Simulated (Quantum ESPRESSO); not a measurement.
# Bilayer T-TiS2: surface electronic structure, part 8 of 9

How far below the vacuum do the levels of bilayer T-TiS2 lie, and where along the normal do they sit?

Quantum ESPRESSO 7.5; DFT, PBE, plane waves, ultrasoft GBRV pseudopotentials, scalar-relativistic.

So far, work function, upper face (eV): step 7 (planar potential and vacuum level) 5.86.

## 11. Projected DOS and spectra

projwfc.x splits the states by atom and shell, which the spectra need, since each shell has its own cross section.

The input, projwfc.in:

```
&projwfc
  prefix = 'pes'
  outdir = './tmp'
  filpdos = 'pes'
  ngauss = 0
  degauss = 0.01102
  DeltaE = 0.05
  Emin = -29.37
  Emax = 12.63
/
```

On the command line:

```console
$ OMP_NUM_THREADS=1 mpirun -n 8 projwfc.x -in projwfc.in > projwfc.out
```

The program printed:

```text
[banner, memory and clock lines left out]
Program PROJWFC v.7.5 starts

          URL

     ./tmp/pes.save/

     IMPORTANT: XC functional enforced from input :
     Exchange-correlation= PBE
                           (   1   4   3   4   0   0   0)
     Any further DFT definition will be discarded
     Please, verify this is what you really want

     Check: negative core charge=   -0.000002

     negative rho (up, down):  5.696E-03 0.000E+00

     Gaussian broadening (read from input): ngauss,degauss=   0    0.011020

     Calling projwave ....
     one sub-group per band group will be used

     linear algebra parallelized on   4 procs

  Problem Sizes
  natomwfc =           36
  nx       =           18
  nbnd     =           32
  nkstot   =           19
  npwx     =          913
  nkb      =          108

     Atomic states used for projection
     (read from pseudopotential files):

     state #   1: atom   1 (S  ), wfc  1 (l=0 m= 1)
     state #   2: atom   1 (S  ), wfc  2 (l=1 m= 1)
     state #   3: atom   1 (S  ), wfc  2 (l=1 m= 2)
     state #   4: atom   1 (S  ), wfc  2 (l=1 m= 3)
     state #   5: atom   2 (Ti ), wfc  1 (l=0 m= 1)
     state #   6: atom   2 (Ti ), wfc  2 (l=1 m= 1)
     state #   7: atom   2 (Ti ), wfc  2 (l=1 m= 2)
     state #   8: atom   2 (Ti ), wfc  2 (l=1 m= 3)
     state #   9: atom   2 (Ti ), wfc  3 (l=0 m= 1)
     state #  10: atom   2 (Ti ), wfc  4 (l=2 m= 1)
     state #  11: atom   2 (Ti ), wfc  4 (l=2 m= 2)
     state #  12: atom   2 (Ti ), wfc  4 (l=2 m= 3)
     state #  13: atom   2 (Ti ), wfc  4 (l=2 m= 4)
     state #  14: atom   2 (Ti ), wfc  4 (l=2 m= 5)
     state #  15: atom   3 (S  ), wfc  1 (l=0 m= 1)
     state #  16: atom   3 (S  ), wfc  2 (l=1 m= 1)
     state #  17: atom   3 (S  ), wfc  2 (l=1 m= 2)
     state #  18: atom   3 (S  ), wfc  2 (l=1 m= 3)
     state #  19: atom   4 (S  ), wfc  1 (l=0 m= 1)
     state #  20: atom   4 (S  ), wfc  2 (l=1 m= 1)
     state #  21: atom   4 (S  ), wfc  2 (l=1 m= 2)
     state #  22: atom   4 (S  ), wfc  2 (l=1 m= 3)
     state #  23: atom   5 (Ti ), wfc  1 (l=0 m= 1)
     state #  24: atom   5 (Ti ), wfc  2 (l=1 m= 1)
     state #  25: atom   5 (Ti ), wfc  2 (l=1 m= 2)
     state #  26: atom   5 (Ti ), wfc  2 (l=1 m= 3)
     state #  27: atom   5 (Ti ), wfc  3 (l=0 m= 1)
     state #  28: atom   5 (Ti ), wfc  4 (l=2 m= 1)
     state #  29: atom   5 (Ti ), wfc  4 (l=2 m= 2)
     state #  30: atom   5 (Ti ), wfc  4 (l=2 m= 3)
     state #  31: atom   5 (Ti ), wfc  4 (l=2 m= 4)
     state #  32: atom   5 (Ti ), wfc  4 (l=2 m= 5)
     state #  33: atom   6 (S  ), wfc  1 (l=0 m= 1)
     state #  34: atom   6 (S  ), wfc  2 (l=1 m= 1)
     state #  35: atom   6 (S  ), wfc  2 (l=1 m= 2)
     state #  36: atom   6 (S  ), wfc  2 (l=1 m= 3)

 k =   0.0000000000  0.0000000000  0.0000000000
==== e(   1) =   -57.07237 eV ====
     psi = 0.979*[#  23]+0.007*[#  20]+0.007*[#  34]+0.003*[#  27]+0.002*[#  19]
          +0.002*[#  33]
    |psi|^2 = 1.000
==== e(   2) =   -57.07195 eV ====
     psi = 0.979*[#   5]+0.007*[#   2]+0.007*[#  16]+0.003*[#   9]+0.002*[#   1]
          +0.002*[#  15]
    |psi|^2 = 1.000
==== e(   3) =   -33.30360 eV ====
     psi = 0.990*[#  24]+0.004*[#  19]+0.004*[#  33]
    |psi|^2 = 0.999
==== e(   4) =   -33.30295 eV ====
     psi = 0.990*[#   6]+0.004*[#   1]+0.004*[#  15]
    |psi|^2 = 0.999
==== e(   5) =   -33.25233 eV ====
     psi = 0.498*[#  25]+0.498*[#  26]
    |psi|^2 = 0.999
==== e(   6) =   -33.25233 eV ====
     psi = 0.498*[#  25]+0.498*[#  26]
    |psi|^2 = 0.999
==== e(   7) =   -33.25179 eV ====
     psi = 0.498*[#   7]+0.498*[#   8]
    |psi|^2 = 0.999
==== e(   8) =   -33.25179 eV ====
     psi = 0.498*[#   7]+0.498*[#   8]
    |psi|^2 = 0.999
==== e(   9) =   -12.95784 eV ====
     psi = 0.186*[#  19]+0.176*[#  15]+0.175*[#  27]+0.163*[#   9]+0.147*[#  33]
          +0.136*[#   1]+0.004*[#  23]+0.004*[#   5]+0.003*[#  34]+0.003*[#   2]
          +0.001*[#  20]
    |psi|^2 = 1.000
==== e(  10) =   -12.87528 eV ====
     psi = 0.177*[#   1]+0.172*[#   9]+0.168*[#  33]+0.161*[#  27]+0.154*[#  15]
          +0.142*[#  19]+0.006*[#  16]+0.006*[#  20]+0.005*[#   5]+0.004*[#  23]
          +0.003*[#   2]+0.003*[#  34]
    |psi|^2 = 1.000
==== e(  11) =   -11.71456 eV ====
     psi = 0.265*[#  33]+0.264*[#   1]+0.228*[#  19]+0.223*[#  15]+0.004*[#   6]
          +0.004*[#  24]+0.004*[#  16]+0.003*[#  20]
    |psi|^2 = 0.996
==== e(  12) =   -11.58212 eV ====
     psi = 0.259*[#  15]+0.257*[#  19]+0.237*[#   1]+0.233*[#  33]+0.004*[#   6]
          +0.004*[#  24]
    |psi|^2 = 0.996
==== e(  13) =    -4.17195 eV ====
     psi = 0.225*[#  20]+0.224*[#  16]+0.144*[#  34]+0.142*[#   2]+0.073*[#  28]
          +0.072*[#  10]+0.020*[#  33]+0.020*[#   1]+0.018*[#   9]+0.018*[#  27]
          +0.012*[#  19]+0.011*[#  15]+0.005*[#   5]+0.005*[#  23]
    |psi|^2 = 0.990
==== e(  14) =    -3.71345 eV ====
     psi = 0.206*[#   2]+0.205*[#  34]+0.132*[#  16]+0.130*[#  20]+0.091*[#  10]
          +0.091*[#  28]+0.026*[#  15]+0.025*[#  19]+0.018*[#   9]+0.018*[#  27]
          +0.018*[#   1]+0.017*[#  33]+0.005*[#   5]+0.005*[#  23]
    |psi|^2 = 0.986
==== e(  15) =    -2.21854 eV ====
     psi = 0.124*[#  31]+0.124*[#  32]+0.094*[#  21]+0.094*[#  22]+0.093*[#  35]
          +0.093*[#  36]+0.047*[#  29]+0.047*[#  30]+0.046*[#  13]+0.046*[#  14]
          +0.036*[#  17]+0.036*[#  18]+0.034*[#   3]+0.034*[#   4]+0.018*[#  11]
          +0.018*[#  12]
    |psi|^2 = 0.984
==== e(  16) =    -2.21854 eV ====
     psi = 0.124*[#  31]+0.124*[#  32]+0.094*[#  21]+0.094*[#  22]+0.093*[#  35]
          +0.093*[#  36]+0.047*[#  29]+0.047*[#  30]+0.046*[#  13]+0.046*[#  14]
          +0.036*[#  17]+0.036*[#  18]+0.034*[#   3]+0.034*[#   4]+0.018*[#  11]
          +0.018*[#  12]
    |psi|^2 = 0.984
[...]
psi = 0.124*[#  13]+0.124*[#  14]+0.093*[#  17]+0.093*[#  18]+0.093*[#   3]
          +0.093*[#   4]+0.047*[#  11]+0.047*[#  12]+0.047*[#  31]+0.047*[#  32]
          +0.035*[#  35]+0.035*[#  36]+0.034*[#  21]+0.034*[#  22]+0.018*[#  29]
          +0.018*[#  30]
[...]
psi = 0.124*[#  13]+0.124*[#  14]+0.093*[#  17]+0.093*[#  18]+0.093*[#   3]
          +0.093*[#   4]+0.047*[#  11]+0.047*[#  12]+0.047*[#  31]+0.047*[#  32]
          +0.035*[#  35]+0.035*[#  36]+0.034*[#  21]+0.034*[#  22]+0.018*[#  29]
          +0.018*[#  30]
[...]
psi = 0.268*[#   2]+0.267*[#  34]+0.221*[#  20]+0.220*[#  16]+0.005*[#  10]
          +0.005*[#  28]+0.004*[#  15]+0.004*[#  19]+0.001*[#   6]+0.001*[#  24]

[...]
psi = 0.250*[#  20]+0.249*[#  16]+0.236*[#   2]+0.236*[#  34]+0.008*[#  10]
[...]
+0.004*[#  24]+0.003*[#  16]+0.003*[#  20]
[...]
+0.011*[#  19]+0.011*[#  15]+0.004*[#   5]+0.004*[#  23]
[...]
+0.017*[#   1]+0.017*[#  33]+0.004*[#   5]+0.004*[#  23]
[...]
+0.022*[#  12]
[...]
+0.023*[#  30]
[...]
+0.001*[#  24]
[...]
+0.002*[#  19]+0.001*[#   6]+0.001*[#  24]
[...]
+0.003*[#  19]+0.003*[#   1]+0.003*[#  15]
[...]
+0.004*[#   1]+0.004*[#  19]+0.004*[#  33]
[...]
+0.016*[#  14]
[...]
+0.002*[#  16]+0.001*[#   1]+0.001*[#  15]
[...]
+0.002*[#  19]+0.002*[#  33]+0.001*[#  34]
[...]
+0.006*[#  31]+0.006*[#  32]
[...]
+0.003*[#  19]+0.002*[#   1]+0.002*[#  33]
[...]
+0.002*[#   2]+0.001*[#  15]+0.002*[#  34]+0.001*[#  19]
[...]
+0.001*[#   2]+0.001*[#  34]
[...]
k =   0.0000000000  0.1924500897  0.0000000000
[...]
+0.001*[#  21]+0.001*[#  22]+0.001*[#  35]+0.001*[#  36]
[...]
+0.001*[#   3]+0.001*[#   4]+0.001*[#  17]+0.001*[#  18]
[...]
psi = 0.498*[#  25]+0.498*[#  26]
[...]
psi = 0.498*[#   7]+0.498*[#   8]
[...]
+0.001*[#  21]+0.001*[#  22]+0.001*[#  35]+0.001*[#  36]
[...]
+0.001*[#  21]+0.001*[#  22]
[...]
+0.003*[#  10]+0.003*[#  28]+0.002*[#  15]+0.001*[#  19]
[...]
+0.005*[#  28]+0.005*[#  10]+0.001*[#  15]+0.002*[#  19]
[...]
+0.012*[#  35]+0.012*[#  36]
[...]
+0.010*[#  17]+0.010*[#  18]
[...]
k =   0.0000000000  0.2886751346  0.0000000000
[...]
+0.002*[#  35]+0.002*[#  36]+0.001*[#  19]+0.001*[#  33]
[...]
+0.002*[#  17]+0.002*[#  18]+0.001*[#   1]+0.001*[#  15]
[...]
+0.001*[#  21]+0.001*[#  22]+0.001*[#  35]+0.001*[#  36]
[...]
+0.001*[#   3]+0.001*[#   4]+0.001*[#  17]+0.001*[#  18]
[...]
+0.001*[#   7]+0.001*[#   8]+0.001*[#  25]+0.001*[#  26]
[...]
+0.001*[#   7]+0.001*[#   8]+0.001*[#  25]+0.001*[#  26]
[...]
+0.002*[#  35]+0.002*[#  36]
[...]
+0.001*[#  21]+0.001*[#  22]
[...]
+0.002*[#  30]+0.002*[#  33]
[...]
k =   0.0000000000  0.3849001795  0.0000000000
[...]
+0.003*[#  20]+0.003*[#  34]
[...]
+0.003*[#   2]+0.003*[#  16]
[...]
+0.001*[#  31]+0.001*[#  32]
[...]
k =   0.0000000000  0.4811252243  0.0000000000
[...]
k =   0.0000000000 -0.5773502692  0.0000000000
[...]
k =   0.0833333333  0.1443375673  0.0000000000
[...]
psi = 0.989*[#  24]+0.003*[#  19]+0.003*[#  33]
[...]
psi = 0.989*[#   6]+0.003*[#   1]+0.003*[#  15]
[...]
psi = 0.497*[#  25]+0.497*[#  26]+0.001*[#  27]
[...]
psi = 0.497*[#   7]+0.497*[#   8]+0.001*[#   9]
[...]
psi = 0.498*[#  25]+0.498*[#  26]
[...]
psi = 0.498*[#   7]+0.498*[#   8]
[...]
k =   0.0833333333  0.2405626121  0.0000000000
[...]
+0.034*[#  22]+
[... cut ...]
[...]
+0.004*[#  33]
[...]
k =   0.0833333333  0.5292377467  0.0000000000
[...]
+0.002*[#  27]
[...]
+0.002*[#   9]
[...]
+0.002*[#  20]+0.002*[#   2]+0.002*[#  34]
[...]
+0.001*[#   9]+0.001*[#  27]
[...]
+0.004*[#   1]
[...]
+0.001*[#  19]+0.001*[#  27]+0.001*[#   9]
[...]
+0.004*[#  19]
[...]
+0.002*[#  28]+0.001*[#   6]+0.001*[#  24]
[...]
+0.001*[#  26]+0.001*[#   7]+0.001*[#   8]
[...]
+0.001*[#  25]+0.001*[#  26]
[...]
+0.002*[#  28]+0.001*[#   6]+0.001*[#  24]
[...]
+0.001*[#  19]
[...]
+0.002*[#  33]+0.002*[#   9]+0.002*[#  27]
[...]
+0.005*[#  16]+0.004*[#  20]+0.003*[#   2]+0.003*[#  34]
[...]
+0.002*[#  16]+0.002*[#  20]+0.001*[#  10]+0.001*[#  28]
[...]
+0.002*[#  34]+0.001*[#   2]
[...]
k =   0.1666666667  0.2886751346  0.0000000000
[...]
+0.003*[#  35]+0.003*[#  36]+0.001*[#  19]+0.001*[#  33]
[...]
+0.003*[#  17]+0.003*[#  18]+0.001*[#   1]+0.001*[#  15]
[...]
+0.002*[#  19]+0.002*[#  33]
[...]
+0.002*[#   1]+0.002*[#  15]
[...]
+0.001*[#  21]+0.001*[#  22]+0.001*[#  35]+0.001*[#  36]
[...]
+0.001*[#   3]+0.001*[#   4]+0.001*[#  17]+0.001*[#  18]
[...]
+0.001*[#  35]+0.001*[#  36]
[...]
+0.001*[#  17]+0.001*[#  18]
[...]
+0.001*[#  25]+0.001*[#  26]+0.001*[#   7]+0.001*[#   8]
    |psi|^2 = 0.999
==== e(  10) =   -12.05312 eV ====
     psi = 0.212*[#   1]+0.203*[#  33]+0.182*[#  15]+0.165*[#  19]+0.097*[#   9]
[...]
+0.002*[#   7]+0.002*[#   8]+0.001*[#  25]+0.001*[#  26]
    |psi|^2 = 0.999
==== e(  11) =   -11.46521 eV ====
     psi = 0.266*[#  33]+0.261*[#   1]+0.207*[#  19]+0.196*[#  15]+0.009*[#  29]
[...]
+0.001*[#  21]+0.001*[#  22]
    |psi|^2 = 0.998
==== e(  12) =   -11.38209 eV ====
     psi = 0.253*[#  15]+0.247*[#  19]+0.222*[#   1]+0.211*[#  33]+0.009*[#  11]
[...]
+0.001*[#   4]
    |psi|^2 = 0.998
==== e(  13) =    -3.51610 eV ====
     psi = 0.159*[#  20]+0.158*[#  16]+0.059*[#  35]+0.059*[#  36]+0.056*[#   3]
[...]
+0.002*[#  33]+0.001*[#  15]+0.001*[#  19]
    |psi|^2 = 0.983
==== e(  14) =    -3.31191 eV ====
     psi = 0.104*[#  34]+0.102*[#   2]+0.083*[#  17]+0.083*[#  18]+0.081*[#  21]
[...]
+0.002*[#  30]+0.001*[#  15]+0.001*[#  19]
    |psi|^2 = 0.980
==== e(  15) =    -3.14651 eV ====
     psi = 0.197*[#  34]+0.196*[#   2]+0.092*[#  20]+0.091*[#  16]+0.037*[#  17]
[...]
+0.004*[#  11]+0.004*[#  12]+0.004*[#  29]+0.004*[#  30]+0.003*[#   5]
          +0.003*[#  23]
    |psi|^2 = 0.985
==== e(  16) =    -3.02715 eV ====
     psi = 0.114*[#  16]+0.110*[#  20]+0.074*[#  35]+0.074*[#  36]+0.073*[#   3]
          +0.073*[#   4]+0.055*[#   2]+0.054*[#  34]+0.039*[#   9]+0.039*[#  27]
          +0.026*[#  15]+0.026*[#  19]+0.023*[#   1]+0.022*[#  33]+0.018*[#  29]
          +0.018*[#  30]+0.018*[#  11]+0.018*[#  12]+0.014*[#  21]+0.014*[#  22]
          +0.013*[#  17]+0.013*[#  18]+0.013*[#  10]+0.013*[#  28]+0.006*[#  13]
          +0.006*[#  14]+0.006*[#  31]+0.006*[#  32]+0.003*[#   5]+0.003*[#  23]

    |psi|^2 = 0.987
==== e(  17) =    -2.64975 eV ====
     psi = 0.096*[#   3]+0.096*[#   4]+0.095*[#  35]+0.095*[#  36]+0.058*[#  21]
          +0.058*[#  22]+0.057*[#  17]+0.057*[#  18]+0.049*[#  29]+0.049*[#  30]
          +0.048*[#  11]+0.048*[#  12]+0.024*[#  28]+0.023*[#  10]+0.020*[#  20]
```

Run time: 1.1 s. Hardware: 8 MPI ranks of Arm Neoverse V2, shared host.

Numbers from this step:

| Quantity | Value |
| --- | --- |
| zero of energy | valence-band maximum |
| gap from the DOS mesh | 0.079 eV |
| share of occupied states in no projected shell | 0.0114 of the occupied states in the window |

(Part 8 of 9 ends here.)

[Logs are printed without paths, hosts, clocks, repeated set-up lines and the standing remarks that a program may print on its own settings, such as how far it seeks lower states.]

[Hosts, paths, dates, database ids (printed as entryN), source tags and the programs' standing remarks are cut or masked in the printed files.]

[Maps of the electrostatic potential energy from the unnamed code leave out the sawtooth potential of an applied field or a dipole correction, so their vacuum need not be flat; work functions include it.]
